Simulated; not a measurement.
# Sr3MgTa2O9: spectral function in the small cell's zone

Aim: the bands of Sr3MgTa2O9 unfolded onto the small cell's zone, to see what the superstructure does to them.

Program: an electronic-structure code. Level of theory: DFT, LDA, plane-wave PAW, default files, scalar-relativistic, in the first sound run; inputs show where later runs differ. Results are calculated unless marked as measured.

## (1) Starting point

It takes space group P-3m1 (No. 164, trigonal). Conventional cell: a = 5.720 Å, b = 5.720 Å, c = 7.033 Å, α = 90.00°, β = 90.00°, γ = 120.00°. Ta has 6 O at 1.93 to 2.09 Å nearest. Sr has 12 O at 2.83 to 2.93 Å nearest. Sr has 12 O at 2.84 to 2.86 Å nearest. Nearest to Mg lie 6 O at 2.07 Å. Nearest to O lie 1 Ta at 1.93 Å and 1 Mg at 2.07 Å and 4 Sr at 2.84 to 2.93 Å. Nearest to O lie 2 Ta at 2.09 Å and 4 Sr at 2.83 to 2.86 Å. Farther neighbours and most contacts between anions are not listed.

## (2) Effective bands

The supercell folds the bands of 3 small cells together. Projecting each state on the small cell's wave vectors undoes that and gives the initial-state part of what angle-resolved photoemission maps, without matrix elements.

input.yaml reads:

```yaml
crystal:
  lattice:
    - [5.7202595876, 0.0, 0.0]
    - [-2.8601297938, 4.9538901191, 0.0]
    - [0.0, 0.0, 7.032658]
  atoms:
    - { symbol: Ta, position: [0.3333333333, 0.6666666667, 0.181062] }
    - { symbol: Ta, position: [0.6666666667, 0.3333333333, 0.818938] }
    - { symbol: Sr, position: [0.3333333333, 0.6666666667, 0.673716] }
    - { symbol: Sr, position: [0.6666666667, 0.3333333333, 0.326284] }
    - { symbol: Sr, position: [0.0, 0.0, 0.0] }
    - { symbol: Mg, position: [0.0, 0.0, 0.5] }
    - { symbol: O, position: [0.662991, 0.8314955, 0.327054] }
    - { symbol: O, position: [0.1685045, 0.8314955, 0.327054] }
    - { symbol: O, position: [0.1685045, 0.337009, 0.327054] }
    - { symbol: O, position: [0.337009, 0.1685045, 0.672946] }
    - { symbol: O, position: [0.8314955, 0.1685045, 0.672946] }
    - { symbol: O, position: [0.8314955, 0.662991, 0.672946] }
    - { symbol: O, position: [0.0, 0.5, 0.0] }
    - { symbol: O, position: [0.5, 0.5, 0.0] }
    - { symbol: O, position: [0.5, 0.0, 0.0] }
kpoints:
  mp_grid: { grid: [6, 6, 4] }
  band_path:
    path:
      - [[0.0, 0.0, 0.0], [0.5, 0.0, 0.0], [0.333333, 0.333333, 0.0], [0.0, 0.0, 0.0], [0.0, 0.0, 0.5], [0.5, 0.0, 0.5], [0.333333, 0.333333, 0.5], [0.0, 0.0, 0.5]]
      - [[0.5, 0.0, 0.5], [0.5, 0.0, 0.0]]
      - [[0.333333, 0.333333, 0.5], [0.333333, 0.333333, 0.0]]
    npoints: 5
scf:
  occupations: { method: fermi_dirac, width: 0.02 }
  n_extra_bands: 13
hamiltonian:
  xc: lda
  pseudopotentials: { kind: paw }
output:
  forces: true
  stress: true
  dos:
    projected: true
    de: 0.05
    e_range: [-30, 12]
    nscf_kmesh: { grid: [6, 6, 6] }
  fatbands: true
  eigenstates:
    kpoints:
      - [0.0, 0.0, 0.0]
      - [-0.00015888, 0.06249975, -0.06265862]
      - [-0.00031775, 0.1249995, -0.12531725]
      - [-0.00047662, 0.18749925, -0.18797588]
      - [-0.0006355, 0.249999, -0.2506345]
      - [-0.00079438, 0.31249875, -0.31329312]
      # [... 46 more points ...]
      - [-0.377546, 0.001273, 0.121181]
      - [-0.4400455, 0.001273, 0.0586815]
    e_range: [-9.0, 7.0]
    unfold: { supercell_matrix: [[1, 0, 1], [-1, 1, 0], [-1, -1, 1]] }
```

On the command line:

```
dft run input.yaml --threads 4 --pin off --max-ram 10240MiB --backend cpu --events-out ev --progress --plain --runs-dir out
```

Numbers of over 12 decimals in the logs are rounded to 6 here.

The log of the run:

```text
scf.n_extra_bands = 13 over 60 filled bands (N_el = 120.0): the run solves 73 bands
Engine: dft, aarch64-unknown-linux-gnu
Pseudopotentials: kind: paw
Pseudopotential: Ta, paw, valence charge 13, recommended cutoff 420 eV (normal), Ta.paw
Pseudopotential: Sr, paw, valence charge 10, recommended cutoff 420 eV (normal), Sr.paw
Pseudopotential: Mg, paw, valence charge 10, recommended cutoff 420 eV (normal), Mg.paw
Pseudopotential: O, paw, valence charge 6, recommended cutoff 420 eV (normal), O.paw
Functional definition: SPW92
  exchange = slater_x
  correlation = pw_c
Crystal: 15 atoms, lattice volume = 199.288 Å³
Basis set: ecut = 420 eV, 3899 PW (Γ)
Bands: 73, of which v1, the nominal top of the filled ones, is band 60 counted from 1 (59 counted from 0)
Symmetry: 12 space group operations
Space group: P-3m1 (ITA 164), of the structure as read, at distance tolerance 5.8e-5 Å
k-points: 24 of 144
Non-local potential: Ta, projectors of the file, l = 0: 3, l = 1: 2, l = 2: 2, l = 3: 1
Non-local potential: Sr, projectors of the file, l = 0: 3, l = 1: 2, l = 2: 2
Non-local potential: Mg, projectors of the file, l = 0: 3, l = 1: 2, l = 2: 1
Non-local potential: O, projectors of the file, l = 0: 2, l = 1: 2, l = 2: 1
PAW form: soft (Blöchl's): semilocal exchange-correlation on the pseudo side does not see the compensation charge
PAW frozen core: Ta, regenerated for the run's functional, and the local potential with it (the file was generated under x = pbe(κ = 0.804, μ = 0.219515), c = pbe(β = 0.066725))
PAW frozen core: Sr, regenerated for the run's functional, and the local potential with it (the file was generated under x = pbe(κ = 0.804, μ = 0.219515), c = pbe(β = 0.066725))
PAW frozen core: Mg, regenerated for the run's functional, and the local potential with it (the file was generated under x = pbe(κ = 0.804, μ = 0.219515), c = pbe(β = 0.066725))
PAW frozen core: O, regenerated for the run's functional, and the local potential with it (the file was generated under x = pbe(κ = 0.804, μ = 0.219515), c = pbe(β = 0.066725))
PAW one-centre angular grid: Ta, 590 points (default); XC on 64 Gauss nodes
PAW one-centre angular grid: Sr, 110 points (default); XC on 64 Gauss nodes
PAW one-centre angular grid: Mg, 110 points (default); XC on 64 Gauss nodes
PAW one-centre angular grid: O, 110 points (default); XC on 64 Gauss nodes
Initial density: superposition of atomic densities (neutral atoms: chi_scale 0, normalization atom), corrected by the library's trained network
Initial wavefunctions: pseudopotential atomic-orbital guess
Functional: x = slater, c = lda
SCF iter   1: F=—  HF=-36621.251155 eV  |F-HF|=—  |Δ(HF+E_count)|=         —  Δρ=1.84e-2  dr2=6.66e-1  ethr=1.77e-3  ⟨swp⟩=9.8  Hψ=8693  notcnv=0  defer=18
preconditioner: auto → Resta (q_TF=auto, 2.507 Å⁻¹)  ε∞=4.6  [insulator: Δε(μ)=2.896 eV  Ē_g=13.180 eV  σ=0.020 eV  W_gap=1.00  n_scr=52 (ndim 8)  ℏωp=25.0 eV  f_vac=0.002  D(μ)=0.00/eV (n_scr^D=0)  ε∞_Penn≈4.6]
SCF iter   2: F=—  HF=-36621.107889 eV  |F-HF|=—  |Δ(HF+E_count)|=   1.43e-1  Δρ=6.34e-3  dr2=4.64e-2  ethr=5.55e-4  ⟨swp⟩=3.0  Hψ=3222  notcnv=0  defer=150
SCF iter   3: F=—  HF=-36621.097138 eV  |F-HF|=—  |Δ(HF+E_count)|=   1.08e-2  Δρ=2.31e-3  dr2=6.63e-3  ethr=3.87e-5  ⟨swp⟩=2.7  Hψ=2900  notcnv=0  defer=150
SCF iter   4: F=—  HF=-36621.095415 eV  |F-HF|=—  |Δ(HF+E_count)|=   1.72e-3  Δρ=9.11e-4  dr2=1.29e-3  ethr=5.53e-6  ⟨swp⟩=2.0  Hψ=2662  notcnv=0  defer=150
SCF iter   5: F=—  HF=-36621.095161 eV  |F-HF|=—  |Δ(HF+E_count)|=   2.54e-4  Δρ=2.09e-4  dr2=5.69e-5  ethr=1.08e-6  ⟨swp⟩=2.0  Hψ=2685  notcnv=0  defer=150
SCF iter   6: F=—  HF=-36621.095417 eV  |F-HF|=—  |Δ(HF+E_count)|=   2.56e-4  Δρ=5.40e-5  dr2=4.77e-6  ethr=4.75e-8  ⟨swp⟩=2.0  Hψ=2461  notcnv=0  defer=150
SCF iter   7: F=—  HF=-36621.095418 eV  |F-HF|=—  |Δ(HF+E_count)|=   1.21e-6  Δρ=1.71e-5  dr2=6.07e-7  ethr=3.98e-9  ⟨swp⟩=2.0  Hψ=3042  notcnv=0  defer=150
SCF iter   8: F=-36621.095419 eV  HF=-36621.095419 eV  |F-HF|=1.00e-8  |Δ(HF+E_count)|=   1.03e-7  Δρ=2.80e-6  dr2=2.06e-8  ethr=8.33e-11  ⟨swp⟩=14.5  Hψ=9830  notcnv=0
SCF 1 converged in 8 iterations: F = -36621.095419 eV  dr2 = 2.06e-8
  greatest PAW one-centre occupation: 1.000 electrons in one spin orbital (limit 2), on the Mg atom at site 5 (counted from 0), in its partial waves of l = 1
NSCF: frozen V_eff on 48 k-points
NSCF: frozen V_eff on 34 k-points
[...]
SCF converged after 8 iterations
Free energy (F): -36621.095419 eV
Harris-Foulkes:  -36621.095419 eV  (|F-HF|=1.00e-8)
Internal energy: -36621.095419 eV  (E = F + TS)
E sigma→0 (E₀):  -36621.095419 eV
Fermi energy:    10.306987 eV
--- Per-component energies (eV) ---
  E_band       = -879.912834
  E_kinetic    = 3103.714740
  E_local      = -7823.687870  (includes V_loc(G=0)·N_el)
  E_nonlocal   = 1200.978724
  E_hartree    = 2567.675712
  E_xc         = -1631.252397
  E_vxc        = -1772.132476  (∫ρ·V_xc dr)
  E_paw        = -25683.158964  (= ΣΔE_a)
  E_vpaw       = -724.157453  (= ΣTr[D̂ρ^β])
  E_aug_tail   = 0.022791  (compensation charges beyond the density's cutoff)
  E_ewald      = -8357.811139
  E_core_change = 2.422985  (= ΣΔE_core)
  E_smearing   = -0.000000  (= −TS)
  E_closure    = 0.000000  (closes the sum)
  Σ components = -36621.095419   (vs F -36621.095419, Δ=0.00e0)
--- Forces (eV/Å), atoms counted from 1 ---
  atom   1  Ta     0.00000000     0.00000000     0.27169175
  atom   2  Ta     0.00000000    -0.00000000    -0.27169175
  atom   3  Sr     0.00000000    -0.00000000    -0.14763082
  atom   4  Sr     0.00000000     0.00000000     0.14763082
  atom   5  Sr     0.00000000     0.00000000     0.00000000
  atom   6  Mg     0.00000000     0.00000000     0.00000000
  atom   7  O     -0.42542739    -0.24562062    -0.31589868
  atom   8  O      0.42542739    -0.24562062    -0.31589868
  atom   9  O      0.00000000     0.49124123    -0.31589868
  atom  10  O      0.42542739     0.24562062     0.31589868
  atom  11  O     -0.42542739     0.24562062     0.31589868
  atom  12  O     -0.00000000    -0.49124123     0.31589868
  atom  13  O      0.00000000    -0.00000000     0.00000000
  atom  14  O      0.00000000    -0.00000000     0.00000000
  atom  15  O      0.00000000     0.00000000     0.00000000
  max |Σ_I F_I| component: 1.67e-16 eV/Å
--- Stress (GPa, compression-positive) ---
      -11.331447       0.000000       0.000000
        0.000000     -11.331447       0.000000
        0.000000       0.000000     -11.137389
  P = ⅓ Tr σ = -11.2668 GPa (-112.668 kbar)
--- Band table (eV; the first three rows and the last of 24) ---
  k-point 0: bands = [... 56 lower, 8.3440, 8.3440, 8.4075, 8.4479, 11.8861, 12.0661, 12.0661, 13.5790, ... 9 higher]
  k-point 1: bands = [... 56 lower, 8.1851, 8.5326, 8.5326, 8.6235, 12.0776, 12.2741, 12.2741, 13.7153, ... 9 higher]
  k-point 2: bands = [... 56 lower, 8.1245, 8.6957, 8.6957, 8.6978, 12.3052, 12.4821, 12.4821, 13.5608, ... 9 higher]
  k-point 23: bands = [... 56 lower, 7.8873, 7.9579, 8.0203, 8.0203, 12.9417, 12.9417, 12.9961, 13.8272, ... 9 higher]
```

It took 32 s on 4 threads of Arm Neoverse V2, shared host; peak memory 0.79 GiB.

This step gave:

```
free energy                                    : -36621.0954 eV
Fermi energy                                   : 10.31 eV
symmetry operations                            : 12
pressure                                       : -11.27 GPa
gap on the k-mesh                              : 3.188 eV
zero of energy                                 : valence-band maximum
share of occupied states in no projected shell : 0.0119 of the occupied states in the window
gap on the path                                : 3.188 eV
least direct gap on the path                   : 3.403 eV
valence top on path                            : 0 eV
```

A(k,E), total over k along the path and E. Zero: valence-band maximum.

Ten even steps from '0' (0.03 eV⁻¹) to '9' (3.84 eV⁻¹), each cell a mean:
```
002454222233000164522423534322
015310000005200520132100123100
372111111101636301111111111221
622332344432264134333332333224
113101210023111331000012100010
442111000002445310000000100000
210000000000121000000000000000
000000000000000000000000000000
000000000000000000000000000000
000000000000000000000000000000
100000011100011000244100033211
753222222233576445755652245632
996556533357999664100146621253
358665788876534731100125621138
657886433345554443211224731123
444555433345555563211245532333
011113322222101236666654246532
001112344431000124666542156654
000111233310000001333321123333
000000000000000000010000000000
000000000000000000000000000000
000000000000000000000000000000
```
Columns: k along the path (Å⁻¹) from 0 to 5.86 (not evenly spaced); rows upwards: E (eV) from -7.09 to 7.04.

The electronic bands at the labelled points (eV, zero at the valence-band maximum; v1 is the highest filled band, c1 the lowest empty one):

| point | v4 | v3 | v2 | v1 | c1 | c2 | c3 | c4 |
| --- | --- | --- | --- | --- | --- | --- | --- | --- |
| Γ | -0.35 | -0.35 | -0.29 | -0.25 | 3.19 | 3.37 | 3.37 | 4.88 |
| 0.40 of the way | -0.49 | -0.48 | -0.38 | -0.18 | 3.47 | 3.65 | 3.75 | 5.07 |
| M | -0.90 | -0.70 | -0.69 | -0.08 | 3.88 | 4.49 | 4.53 | 4.82 |
| 0.60 of the way | -0.92 | -0.55 | -0.51 | -0.21 | 4.21 | 4.57 | 4.60 | 4.81 |
| K | -1.04 | -0.42 | -0.39 | -0.39 | 4.61 | 4.61 | 4.61 | 4.71 |
| 0.40 of the way | -0.73 | -0.61 | -0.28 | -0.27 | 3.96 | 3.99 | 4.23 | 5.01 |
| Γ | -0.35 | -0.35 | -0.29 | -0.25 | 3.19 | 3.37 | 3.37 | 4.88 |
| 0.60 of the way | -0.54 | -0.11 | -0.11 | -0.05 | 3.44 | 3.64 | 3.64 | 4.97 |
| A | -0.57 | 0.00 | 0.00 | 0.00 | 3.61 | 3.78 | 3.78 | 4.86 |
| 0.40 of the way | -0.64 | -0.24 | -0.22 | -0.08 | 3.65 | 4.02 | 4.16 | 4.90 |
| L | -0.75 | -0.72 | -0.43 | -0.35 | 3.57 | 4.60 | 4.72 | 4.96 |
| 0.60 of the way | -0.82 | -0.78 | -0.55 | -0.53 | 3.88 | 4.43 | 4.50 | 5.08 |
| H | -0.81 | -0.74 | -0.68 | -0.68 | 4.24 | 4.24 | 4.30 | 5.13 |
| 0.40 of the way | -0.65 | -0.60 | -0.48 | -0.28 | 3.93 | 3.94 | 4.76 | 4.85 |
| A | -0.57 | 0.00 | 0.00 | 0.00 | 3.61 | 3.78 | 3.78 | 4.86 |
| jump to L | -0.75 | -0.72 | -0.43 | -0.35 | 3.57 | 4.60 | 4.72 | 4.96 |
| 0.40 of the way | -0.76 | -0.72 | -0.54 | -0.20 | 3.67 | 4.56 | 4.63 | 4.94 |
| M | -0.90 | -0.70 | -0.69 | -0.08 | 3.88 | 4.49 | 4.53 | 4.82 |
| jump to H | -0.81 | -0.74 | -0.68 | -0.68 | 4.24 | 4.24 | 4.30 | 5.13 |
| 0.40 of the way | -0.81 | -0.60 | -0.60 | -0.58 | 4.33 | 4.33 | 4.36 | 5.03 |
| K | -1.04 | -0.42 | -0.39 | -0.39 | 4.61 | 4.61 | 4.61 | 4.71 |

Of the projections kept (Ta s, Ta d, Sr s, Mg s, O s, O p, not projected), the largest for each band there; the rest of the weight can lie on other orbitals:

| point | v4 | v3 | v2 | v1 | c1 | c2 | c3 | c4 |
| --- | --- | --- | --- | --- | --- | --- | --- | --- |
| Γ | O p 0.97 | O p 0.97 | O p 0.99 | O p 0.99 | Ta d 0.73 | Ta d 0.68 | Ta d 0.68 | Sr s 0.61 |
| M | O p 0.97 | O p 0.97 | O p 0.97 | O p 0.99 | Ta d 0.70 | Ta d 0.65 | Ta d 0.58 | Ta d 0.59 |
| K | O p 0.95 | O p 0.97 | O p 0.98 | O p 0.98 | Ta d 0.68 | Ta d 0.68 | Ta d 0.68 | Ta d 0.61 |
| Γ | O p 0.97 | O p 0.97 | O p 0.99 | O p 0.99 | Ta d 0.73 | Ta d 0.68 | Ta d 0.68 | Sr s 0.61 |
| A | O p 0.98 | O p 0.99 | O p 0.99 | O p 0.99 | Ta d 0.72 | Ta d 0.66 | Ta d 0.66 | Ta d 0.54 |
| L | O p 0.96 | O p 0.97 | O p 0.98 | O p 0.98 | Ta d 0.74 | Ta d 0.66 | Ta d 0.63 | Ta d 0.66 |

Peaks of A(k,E) at the labelled points: for each region the eleven nearest the zero at most, each over 6 % of that point's highest, and the highest may be left out; weight and spread sum the levels within three half widths or 0.3 eV, so near peaks share levels. Peaks of the spectral function:

| point | weight on | E (eV) | A (1/eV) | weight near the peak | rms spread of levels (eV) |
| --- | --- | --- | --- | --- | --- |
| Γ | total | -2.59 | 4.857 | 3.203 | 0.119 |
| Γ | total | -1.09 | 5.127 | 4.528 | 0.248 |
| Γ | total | -0.57 | 4.143 | 5.859 | 0.323 |
| Γ | total | 3.33 | 2.96 | 2.074 | 0.084 |
| Γ | total | 5.05 | 4.273 | 3.132 | 0.096 |
| Γ | total | 6.97 | 0.385 | 0.199 | 0.013 |
| X | total | -4.63 | 1.307 | 0.774 | 0.07 |
| X | total | -2.51 | 4.065 | 3.855 | 0.251 |
| X | total | -1.79 | 3.438 | 2.688 | 0.221 |
| X | total | -0.79 | 3.09 | 2.251 | 0.138 |
| X | total | 3.57 | 1.114 | 0.65 | 0 |
| X | total | 5.01 | 2.071 | 1.353 | 0.09 |
| X | total | 6.75 | 3.109 | 2.092 | 0.09 |
| M | total | -4.89 | 1.826 | 1.775 | 0.196 |
| M | total | -4.53 | 2.147 | 2.533 | 0.291 |
| M | total | -4.23 | 1.858 | 1.699 | 0.185 |
| M | total | -3.13 | 1.893 | 1.312 | 0.177 |
| M | total | -1.55 | 4.593 | 3.664 | 0.215 |
| M | total | -0.07 | 1.719 | 0.987 | 0 |
| M | total | 4.97 | 2.47 | 1.828 | 0.117 |
| M | total | 6.97 | 1.609 | 1.116 | 0.086 |
| R | total | -5.09 | 1.731 | 0.945 | 0 |
| R | total | -4.13 | 3.565 | 4.065 | 0.183 |
| R | total | -3.83 | 4.444 | 4.094 | 0.187 |
| R | total | -3.03 | 0.892 | 0.386 | 0.183 |
| R | total | -2.05 | 0.665 | 0.451 | 0.231 |
| R | total | -0.01 | 4.744 | 3.015 | 0.079 |
| R | total | 4.89 | 2.236 | 1.413 | 0.037 |
| R | total | 6.35 | 1.887 | 1.37 | 0.102 |

Edge weights, by row:

| state (among the solved points) | E (eV) | k1 | k2 | k3 | weight |
| --- | --- | --- | --- | --- | --- |
| valence top | 0 | 0.5 | 0.5013 | 0.4975 | 0.989 |
| conduction bottom | 3.188 | 0 | 0 | 0 | 0.677 |
| conduction bottom | 3.188 | 0.6667 | 0.6667 | 0.3333 | 0.162 |
| conduction bottom | 3.188 | 0.3333 | 0.3333 | 0.6667 | 0.162 |

The DOS has structure finer than the step of the table below, so its rows give means over 1 eV, whole bins alone (the curve runs from -18.7 to 6.04 eV). Peaks (eV: height): total -15.7: 23.9, -14.9: 49.7, -14.5: 35.5, 5.0: 22.3; O 2p -3.0: 11.9, -2.1: 13.7, -1.7: 13.2, -0.7: 18.0; Ta 5d -16.2: 2.01, -4.3: 3.13, 4.5: 4.25, 5.0: 13.4; Ta 6p* -15.7: 0.322, -2.6: 0.251, -2.1: 0.278, 5.0: 0.724; Sr 5s -17.1: 1.08, -15.9: 0.393, -2.1: 0.320, 4.9: 0.765.

* holds the states left over by the projection beside any projected weight of its own, shared among the starred shells. DOS against E, zero at the valence-band maximum; means over each step; 7 of 12 lines; values in states/eV/cell:

| E (eV) | total | O 2p | Ta 5d | Ta 6p* | Sr 5s | Sr 4d* | O 2s |
| --- | --- | --- | --- | --- | --- | --- | --- |
| -18 | 0 | 0 | 0 | 0 | 0 | 0 | 0 |
| -17 | 4.07 | 0.0232 | 0.177 | 0.00979 | 0.184 | 0 | 2.56 |
| -16 | 13.6 | 0.0763 | 0.919 | 0.145 | 0.199 | 0 | 10.1 |
| -15 | 15.1 | 0.121 | 0.107 | 0.0257 | 0.0143 | 0 | 2.05 |
| -14 | 3.22 | 0.0146 | 0.0139 | 0.00792 | 0.00290 | 0 | 0.722 |
| -13 | 0 | 0 | 0 | 0 | 0 | 0 | 0 |
| -12 | 0 | 0 | 0 | 0 | 0 | 0 | 0 |
| -11 | 0 | 0 | 0 | 0 | 0 | 0 | 0 |
| -10 | 0 | 0 | 0 | 0 | 0 | 0 | 0 |
| -9 | 0 | 0 | 0 | 0 | 0 | 0 | 0 |
| -8 | 0 | 0 | 0 | 0 | 0 | 0 | 0 |
| -7 | 0 | 0 | 0 | 0 | 0 | 0 | 0 |
| -6 | 0 | 0 | 0 | 0 | 0 | 0 | 0 |
| -5 | 3.00 | 2.19 | 0.403 | 0.0120 | 0.0267 | 0.0105 | 0.0449 |
| -4 | 9.16 | 6.39 | 2.07 | 0.0513 | 0.195 | 0.0453 | 0.131 |
| -3 | 11.6 | 9.00 | 1.92 | 0.143 | 0.106 | 0.110 | 0.110 |
| -2 | 11.2 | 9.99 | 0.378 | 0.188 | 0.174 | 0.159 | 0.150 |
| -1 | 15.1 | 14.3 | 0.204 | 0.165 | 0.0638 | 0.179 | 0.0719 |
| 0 | 3.89 | 3.81 | 0.00753 | 0.0237 | 0.00272 | 0.0309 | 0.00432 |
| 1 | 0 | 0 | 0 | 0 | 0 | 0 | 0 |
| 2 | 0 | 0 | 0 | 0 | 0 | 0 | 0 |
| 3 | 0.211 | 0.0355 | 0.149 | 0.00621 | 0.00621 | 0.00928 | 0.00138 |
| 4 | 4.88 | 1.06 | 3.30 | 0.132 | 0.0859 | 0.198 | 0.0230 |
| 5 | 7.18 | 1.75 | 4.20 | 0.291 | 0.275 | 0.436 | 0.0470 |

Simulated valence spectra by photon energy, shown to 13 eV, since a deeper line would dwarf them at some energies; the 100 % can be that line's tail at the edge; this run's widths, added to any smearing of the DOS itself: Gaussian 0.35 eV, Lorentzian 0.1 eV. Intensity against binding energy, zero at the valence-band maximum; values in % of the maximum within 13 eV:

| binding energy (eV) | 21.2 eV | 100 eV | 1486.7 eV | 5414.7 eV |
| --- | --- | --- | --- | --- |
| -1.0 | 0.927 | 0.900 | 0.522 | 0.362 |
| -0.5 | 1.97 | 1.94 | 0.902 | 0.529 |
| 0.0 | 20.4 | 20.7 | 6.41 | 2.03 |
| 0.5 | 77.5 | 78.1 | 25.7 | 9.21 |
| 1.0 | 93.0 | 92.4 | 36.3 | 17.6 |
| 1.5 | 77.8 | 76.6 | 34.1 | 19.3 |
| 2.0 | 68.5 | 66.1 | 37.2 | 25.7 |
| 2.5 | 64.4 | 57.0 | 48.9 | 42.0 |
| 3.0 | 87.7 | 65.4 | 97.4 | 96.6 |
| 3.5 | 67.8 | 48.7 | 82.3 | 83.6 |
| 4.0 | 56.7 | 38.0 | 77.4 | 81.1 |
| 4.5 | 58.5 | 43.8 | 72.1 | 75.3 |
| 5.0 | 16.7 | 13.5 | 18.2 | 19.1 |
| 5.5 | 1.59 | 1.26 | 1.96 | 2.00 |
| 6.0 | 0.770 | 0.626 | 1.07 | 1.07 |
| 6.5 | 0.495 | 0.416 | 0.785 | 0.786 |
| 7.0 | 0.354 | 0.309 | 0.666 | 0.666 |
| 7.5 | 0.269 | 0.246 | 0.617 | 0.618 |
| 8.0 | 0.213 | 0.206 | 0.610 | 0.614 |
| 8.5 | 0.174 | 0.180 | 0.634 | 0.640 |
| 9.0 | 0.145 | 0.163 | 0.686 | 0.696 |
| 9.5 | 0.123 | 0.153 | 0.769 | 0.784 |
| 10.0 | 0.105 | 0.149 | 0.890 | 0.912 |
| 10.5 | 0.0917 | 0.151 | 1.06 | 1.10 |
| 11.0 | 0.0805 | 0.161 | 1.32 | 1.36 |
| 11.5 | - | 0.180 | 1.70 | 1.77 |
| 12.0 | - | 0.214 | 2.32 | 2.42 |
| 12.5 | - | 0.277 | 3.39 | 3.56 |

Maxima picked by a test of local sharpness, so broad peaks and shoulders can be missing; peaks within 0.45 eV of a curve's cut are left out. Valence peaks, by row:

| photon energy (eV) | binding energy (eV) | height (% of the maximum within 13 eV) | main shell | its share (%) |
| --- | --- | --- | --- | --- |
| 21.2 | 4.339 | 67.05 | O 2p | 63.79 |
| 21.2 | 3.039 | 88.56 | O 2p | 67.84 |
| 21.2 | 1.589 | 78.05 | O 2p | 94.39 |
| 21.2 | 0.7888 | 100 | O 2p | 96.7 |
| 100 | 15.84 | 71.9 | O 2s | 92.61 |
| 100 | 14.64 | 50.43 | Sr 4p | 49.69 |
| 100 | 4.389 | 48.01 | O 2p | 91.87 |
| 100 | 2.989 | 65.9 | O 2p | 94.23 |
| 100 | 1.589 | 76.79 | O 2p | 98.45 |
| 100 | 0.7888 | 100 | O 2p | 99.23 |
| 1487 | 15.84 | 450.2 | O 2s | 64.25 |
| 1487 | 14.74 | 1095 | Sr 4p | 91.69 |
| 1487 | 4.289 | 88 | Ta 5d | 78.25 |
| 1487 | 3.089 | 100 | Ta 5d | 78.82 |
| 1487 | 0.8888 | 37.09 | O 2p | 70.14 |
| 5415 | 15.89 | 391.2 | O 2s | 51.87 |
| 5415 | 14.74 | 1205 | Sr 4p | 94.38 |
| 5415 | 4.289 | 91.73 | Ta 5d | 87.04 |
| 5415 | 3.089 | 100 | Ta 5d | 91.39 |

[end of part 1 of 2]

[Logs are printed without paths, hosts, clocks, repeated set-up lines and the standing remarks that a program may print on its own settings, such as how far it seeks lower states.]

[Hosts, paths, dates, database ids (printed as entryN), source tags and the programs' standing remarks are cut or masked in the printed files.]

[Maps of the electrostatic potential energy from the program leave out the sawtooth potential of an applied field or a dipole correction, so their vacuum need not be flat; work functions include it.]
